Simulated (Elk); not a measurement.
**Magnetic state of EuAgAs from several starts**

Wanted: the moments of EuAgAs and the energy of each order that was tried.

Program: Elk 11.2.3 (patched build). Level of theory: PBE with U = 6.00 eV on Eu f; all-electron APW+lo, Dirac cores, scalar-relativistic bands. Results are calculated unless marked as measured.

## (1) The starting structure

The structure is hexagonal, space group P6_3/mmc (No. 194). The conventional cell has a = 4.516 Å, b = 4.516 Å, c = 8.107 Å, α = 90.00°, β = 90.00°, γ = 120.00°. Nearest to Eu lie 6 As at 3.30 Å and 6 Ag at 3.30 Å. Ag has 3 As at 2.61 Å and 6 Eu at 3.30 Å nearest. Nearest to As lie 3 Ag at 2.61 Å and 6 Eu at 3.30 Å. Farther neighbours are not listed.

## (2) Run 1 (ferro ++)

Parallel moments need no larger cell; this start tests for a ferromagnetic state only. A Hubbard U of customary size acts on the open shell; it was not fitted to this crystal.

Moments are seeded by fields in the spheres (the last three columns under atoms), set against the wanted direction and reduced each loop.

elk.in

```
tasks
  0
  33
  73

xctype
  20

rgkmax
  7.0

nempty
  8

swidth
  0.001837

reducebf
  0.6

epsengy
  1e-05

maxscl
  100

lmaxi
  3

lmaxo
  10

lmaxapw
  10

spinpol
  .true.

sppath
  './'

avec
  8.53400317881 0.00000000000 0.00000000000
  -4.26700158940 7.39066354884 0.00000000000
  0.00000000000 0.00000000000 15.32000969234

atoms
  3
  'Eu.in'
  2
  0.0000000000 0.0000000000 0.0000000000   0.000000 0.000000 -0.500000
  0.0000000000 0.0000000000 0.5000000000   0.000000 0.000000 -0.500000
  'Ag.in'
  2
  0.3333333333 0.6666666667 0.7500000000   0.000000 0.000000 0.000000
  0.6666666667 0.3333333333 0.2500000000   0.000000 0.000000 0.000000
  'As.in'
  2
  0.3333333333 0.6666666667 0.2500000000   0.000000 0.000000 0.000000
  0.6666666667 0.3333333333 0.7500000000   0.000000 0.000000 0.000000

ngridk
  8 8 4

dft+u
  1 1
  1 3 0.220496 0.000000

plot3d
  0 0 0
  1 0 0
  0 1 0
  0 0 1
  23 23 41
```

On the command line:

```console
OMP_NUM_THREADS=4 elk
```

Numbers of over 12 decimals in the logs are rounded to 6 here.

The log of the run:

```text
Warning(init1): few empty states an atom for a second variation :    8.000000000
 they are its basis, with spin, DFT+U, afieldc (12 by default), in Hartree-Fock and RDMFT; 30 and more for pressures
Warning(linengy): could not find 3 linearisation energies in s.c. loop 7
Warning(rhonorm): total charge density incorrect for s.c. loop 7
 Calculated :    266.6930157
 Required   :    286.0000000
Warning(linengy): could not find 3 linearisation energies in s.c. loop 8
Warning(gndstate): core states of species 3 leak from the muffin-tin :   0.2038491849E-03

--- INFO.OUT ---
┌─────────────────────────┐
│ Elk code version 11.2.3 │
└─────────────────────────┘

All units are atomic (Hartree, Bohr, etc.)

┌─────────────────────────────────────────────────┐
│ Ground-state run starting from atomic densities │
└─────────────────────────────────────────────────┘

Lattice vectors :
   8.534003179       0.000000000       0.000000000
  -4.267001589       7.390663549       0.000000000
   0.000000000       0.000000000       15.32000969

Reciprocal lattice vectors :
  0.7362529842      0.4250758586      -0.000000000
   0.000000000      0.8501517172       0.000000000
   0.000000000      -0.000000000      0.4101293298

Unit cell volume      :    966.2628274
Brillouin zone volume :   0.2567109139

Muffin-tin inner radius fraction :   0.1000000000E-01

Nuclei treated as point charges

Species : 1 (Eu)
 parameters loaded from : Eu.in
 name : europium
 nuclear charge    :   -63.00000000
 electronic charge :    63.00000000
 atomic mass :    277013.4259
 muffin-tin radius :    2.800000000
 number of radial points in muffin-tin :   1393
 inner part over the whole radius :   0.9899008687E-02
 number on inner part of muffin-tin    :    997
 approximate nuclear radius :   0.9548609764E-04
 number of mesh points to nuclear radius :    510
 atomic positions (lattice), magnetic fields (Cartesian) :
  1 :   0.00000000  0.00000000  0.00000000    0.00000000  0.00000000 -0.50000000
  2 :   0.00000000  0.00000000  0.50000000    0.00000000  0.00000000 -0.50000000

Species : 2 (Ag)
 parameters loaded from : Ag.in
 name : silver
 nuclear charge    :   -47.00000000
 electronic charge :    47.00000000
 atomic mass :    196631.6998
 muffin-tin radius :    2.536096697
 number of radial points in muffin-tin :   1193
 inner part over the whole radius :   0.9940689100E-02
 number on inner part of muffin-tin    :    849
 approximate nuclear radius :   0.8648227117E-04
 number of mesh points to nuclear radius :    426
 atomic positions (lattice), magnetic fields (Cartesian) :
  1 :   0.33333333 -0.33333333 -0.25000000    0.00000000  0.00000000  0.00000000
  2 :  -0.33333333  0.33333333  0.25000000    0.00000000  0.00000000  0.00000000

Species : 3 (As)
 parameters loaded from : As.in
 name : arsenic
 nuclear charge    :   -33.00000000
 electronic charge :    33.00000000
 atomic mass :    136573.7220
 muffin-tin radius :    2.341012335
 number of radial points in muffin-tin :    993
 inner part over the whole radius :   0.9934281259E-02
 number on inner part of muffin-tin    :    702
 approximate nuclear radius :   0.7712558785E-04
 number of mesh points to nuclear radius :    342
 atomic positions (lattice), magnetic fields (Cartesian) :
  1 :   0.33333333 -0.33333333  0.25000000    0.00000000  0.00000000  0.00000000
  2 :  -0.33333333  0.33333333 -0.25000000    0.00000000  0.00000000  0.00000000

Total number of atoms per unit cell :    6
Total muffin-tin volume :    428.0371653
 ratio of muffin-tin to unit cell volume :   0.4429821298

Spin treatment :
 spin-polarised
 global magnetic field (Cartesian) :    0.000000000       0.000000000       0.000000000
 collinear magnetisation in z-direction

Number of Bravais lattice symmetries :   24
Number of crystal symmetries         :   24
Crystal has inversion symmetry
Real symmetric eigensolver will be used

k-point grid :      8     8     4
k-point offset :    0.000000000       0.000000000       0.000000000
k-point set is reduced with full crystal symmetry group
Total number of k-points :       30

Muffin-tin radius times maximum |G+k| :    7.000000000
 using average radius
Maximum |G+k| for APW functions       :    2.735404683
Maximum (1/2)|G+k|²                   :    3.741219391
Maximum |G| for potential and density :    12.00000000
Constant for pseudocharge density :    8
 order of it for each species :   15  15  15
 order of it for pair densities of each species (exact exchange by exxq0 0: 19) :   12   9   7
Radial integration step length :    1

G-vector grid sizes :     35    35    60
Number of G-vectors :    28199

Maximum angular momentum used for
 APW functions            :   10
 outer part of muffin-tin :   10
 inner part of muffin-tin :    3

Total nuclear charge    :   -286.0000000
Total core charge       :    184.0000000
Total valence charge    :    102.0000000
Total excess charge     :    0.000000000
Total electronic charge :    286.0000000

Effective Wigner radius, rₛ :   0.9308510864

Number of empty states         :     48
Total number of valence states :    200
Total number of core states    :    184

Third-order local-orbitals added for an l without core states : T
Total number of local-orbitals :    144

Exchange-correlation functional :     20     0     0
 Perdew-Burke-Ernzerhof, Phys. Rev. Lett. 77, 3865 (1996)
 gradient requirement :    1
 generalised gradient approximation (GGA)

DFT+U calculation
 fully localised limit (FLL)
 see Phys. Rev. B 52, R5467 (1995)
 species : 1 (Eu), l = 3, U =   0.22049600, J =   0.00000000

Smearing type :    3
 Fermi-Dirac
Smearing width :   0.1837000000E-02
Effective electronic temperature (K) :    580.0787206

Mixing type :    3
 Broyden mixing, J. Phys. A: Math. Gen. 17, L317 (1984)

Kohn-Sham potential initialised from atomic data

┌──────────────────────────────┐
│ Self-consistent loop started │
└──────────────────────────────┘

┌─────────────────┐
│ Loop number : 1 │
└─────────────────┘

Energies :
 Fermi                       :     0.179708
 sum of occupied eigenvalues :     -22355.861414991
 electron kinetic            :      39290.677359361
 core electron kinetic       :      38226.450091439
 Coulomb                     :     -75202.367730143
 Coulomb potential           :     -60539.669441727
 nuclear-nuclear             :     -3709.6452526473
 electron-nuclear            :     -82527.678456860
 Hartree                     :      11034.955979365
 Madelung                    :     -44932.533009279
 xc potential                :     -1106.0456766339
 xc effective B-field        :    -0.760836
 external B-field            :      0.000000
 exchange                    :     -933.88365808933
[...]
Coulomb                     :     -75247.560056157
 Coulomb potential           :     -60455.581872095
 nuclear-nuclear             :     -3709.6452526473
 electron-nuclear            :     -82702.311643278
 Hartree                     :      11164.396839769
 Madelung                    :     -45019.769120109
 xc potential                :     -1235.1110576672
 xc effective B-field        :     -1.198767
 external B-field            :      0.000000
 exchange                    :     -937.74738625027
 correlation                 :     -15.407264030624
 DFT+U                       :      1.458916
 electron entropic           :    -0.28302182301341E-03
 total energy                :     -36865.304880353
 (external B-field energy excluded from total)

Density of states at Fermi energy :    18.98977750
 (states/Hartree/unit cell)

Estimated indirect band gap :   0.1754864578E-02
 from k-point 1 to k-point 11
Estimated direct band gap   :   0.7076236998E-02
 at k-point 11

Charges :
 core                        :    184.0000000
 valence                     :    102.0000000
 interstitial                :    9.796822809
 muffin-tins (core leakage)
  species : 1 (Eu)
   atom 1                    :    61.09162440     (  0.1896108952E-04)
   atom 2                    :    61.09162440     (  0.1896108952E-04)
  species : 2 (Ag)
   atom 1                    :    45.47900505     ( -0.3289245498E-06)
   atom 2                    :    45.47900505     ( -0.3289245498E-06)
  species : 3 (As)
   atom 1                    :    31.53095915     (  0.2060092965E-03)
   atom 2                    :    31.53095915     (  0.2060092965E-03)
 total in muffin-tins        :    276.2031772
 total calculated charge     :    285.9995485
 total charge                :    286.0000000
 error                       :   0.4515110327E-03

Moments :
 interstitial                :   0.3354231783
 muffin-tins
  species : 1 (Eu)
   atom 1                    :    6.866784499
   atom 2                    :    6.866784499
  species : 2 (Ag)
   atom 1                    :  -0.8684753923E-02
   atom 2                    :  -0.8684753923E-02
  species : 3 (As)
   atom 1                    :  -0.2961709662E-01
   atom 2                    :  -0.2961709662E-01
 total in muffin-tins        :    13.65696530
 total moment                :    13.99238848

RMS change in Kohn-Sham potential (target) :    2.372843244     (  0.1000000000E-05)
Absolute change in total energy (target)   :    5.232785094     (  0.1000000000E-04)

[... loops 3 to 31 left out ...]

┌──────────────────┐
│ Loop number : 32 │
└──────────────────┘

Energies :
 Fermi                       :     0.242390
 sum of occupied eigenvalues :     -22333.177701798
 electron kinetic            :      39350.147363319
 core electron kinetic       :      38225.172933395
 Coulomb                     :     -75259.289535305
 Coulomb potential           :     -60437.872270806
 nuclear-nuclear             :     -3709.6452526473
 electron-nuclear            :     -82743.648691018
 Hartree                     :      11194.004408360
 Madelung                    :     -45040.353399902
 xc potential                :     -1244.2261204954
 xc effective B-field        :     -1.226673
 external B-field            :      0.000000
 exchange                    :     -938.79531464832
 correlation                 :     -15.416683207189
 DFT+U                       :      1.490142
 electron entropic           :    -0.10158741909800E-03
 total energy                :     -36861.864129313
 (external B-field energy excluded from total)

Density of states at Fermi energy :    9.228363067
 (states/Hartree/unit cell)

Estimated indirect band gap :   0.2298183749E-02
 from k-point 5 to k-point 11
Estimated direct band gap   :   0.4677003632E-02
 at k-point 11

Charges :
 core                        :    184.0000000
 valence                     :    102.0000000
 interstitial                :    9.252709164
 muffin-tins (core leakage)
  species : 1 (Eu)
   atom 1                    :    61.13194403     (  0.1890237706E-04)
   atom 2                    :    61.13194403     (  0.1890237706E-04)
  species : 2 (Ag)
   atom 1                    :    45.89297298     ( -0.3290223631E-06)
   atom 2                    :    45.89297298     ( -0.3290223631E-06)
  species : 3 (As)
   atom 1                    :    31.34872842     (  0.2038491841E-03)
   atom 2                    :    31.34872842     (  0.2038491841E-03)
 total in muffin-tins        :    276.7472908
 total calculated charge     :    285.9995531
 total charge                :    286.0000000
 error                       :   0.4468869327E-03

Moments :
 interstitial                :   0.2745921259
 muffin-tins
  species : 1 (Eu)
   atom 1                    :    6.948838127
   atom 2                    :    6.948838127
  species : 2 (Ag)
   atom 1                    :  -0.1782035538E-01
   atom 2                    :  -0.1782035538E-01
  species : 3 (As)
   atom 1                    :  -0.6360074565E-01
   atom 2                    :  -0.6360074565E-01
 total in muffin-tins        :    13.73483405
 total moment                :    14.00942618

RMS change in Kohn-Sham potential (target) :   0.5960731965E-07 (  0.1000000000E-05)
Absolute change in total energy (target)   :   0.7260830898E-05 (  0.1000000000E-04)

Convergence targets achieved

┌──────────────────┐
│ Loop number : 33 │
└──────────────────┘

Energies :
 Fermi                       :     0.242390
 sum of occupied eigenvalues :     -22333.177706572
 electron kinetic            :      39350.147360800
 core electron kinetic       :      38225.172925968
 Coulomb                     :     -75259.289537138
 Coulomb potential           :     -60437.872268294
 nuclear-nuclear             :     -3709.6452526473
 electron-nuclear            :     -82743.648697063
 Hartree                     :      11194.004412572
 Madelung                    :     -45040.353402991
 xc potential                :     -1244.2261252858
 xc effective B-field        :     -1.226673
 external B-field            :      0.000000
 exchange                    :     -938.79531477415
 correlation                 :     -15.416683201678
 DFT+U                       :      1.490142
 electron entropic           :    -0.10158793353501E-03
 total energy                :     -36861.864133821
 (external B-field energy excluded from total)

Density of states at Fermi energy :    9.228414695
 (states/Hartree/unit cell)

Estimated indirect band gap :   0.2298340008E-02
 from k-point 5 to k-point 11
Estimated direct band gap   :   0.4677144013E-02
 at k-point 11

Charges :
 core                        :    184.0000000
 valence                     :    102.0000000
 interstitial                :    9.252709275
 muffin-tins (core leakage)
  species : 1 (Eu)
   atom 1                    :    61.13194408     (  0.1890237714E-04)
   atom 2                    :    61.13194408     (  0.1890237714E-04)
  species : 2 (Ag)
   atom 1                    :    45.89297288     ( -0.3290209420E-06)
   atom 2                    :    45.89297288     ( -0.3290209420E-06)
  species : 3 (As)
   atom 1                    :    31.34872840     (  0.2038491849E-03)
   atom 2                    :    31.34872840     (  0.2038491849E-03)
 total in muffin-tins        :    276.7472907
 total calculated charge     :    285.9995531
 total charge                :    286.0000000
 error                       :   0.4468869374E-03

Moments :
 interstitial                :   0.2745952576
 muffin-tins
  species : 1 (Eu)
   atom 1                    :    6.948838630
   atom 2                    :    6.948838630
  species : 2 (Ag)
   atom 1                    :  -0.1782039060E-01
   atom 2                    :  -0.1782039060E-01
  species : 3 (As)
   atom 1                    :  -0.6360278180E-01
   atom 2                    :  -0.6360278180E-01
 total in muffin-tins        :    13.73483092
 total moment                :    14.00942617

┌──────────────────────────────┐
│ Self-consistent loop stopped │
└──────────────────────────────┘

Warning : core states of species 3 leak from the muffin-tin :   0.2038491849E-03

Wrote STATE.OUT
```

Run time: 40 min. Hardware: 4 threads of Arm Neoverse V1, shared host; peak memory 1.3 GiB.

Spin moment in the muffin-tin sphere by atom:

```
atom  spin moment in the muffin-tin sphere (μB)
 Eu1                                       6.95
 Eu2                                       6.95
 Ag3                                      -0.02
 Ag4                                      -0.02
 As5                                      -0.06
 As6                                      -0.06
```

Numbers from this step:

```yaml
density_of_states_at_the_fermi_level: 0.3391 states/eV/cell
moment_between_the_spheres: 0.2746 μB
magnetization: 14.01 μB
final_state: ferromagnetic
```

After 33 cycles the largest moment stands at 6.95 μB.

(Part 1 of 2 ends here.)

[Logs and program files are shortened in this print: banners, set-up blocks, solver, clock and traceback lines can be left out without a mark of their own.]

[Logs are printed without paths, hosts, clocks, repeated set-up lines and the standing remarks that a program may print on its own settings, such as how far it seeks lower states.]

[Hosts, paths, dates, database ids (printed as entryN), source tags and the programs' standing remarks are cut or masked in the printed files.]

[Where a cell is said to come from a database of computed structures, the database is the Materials Project.]
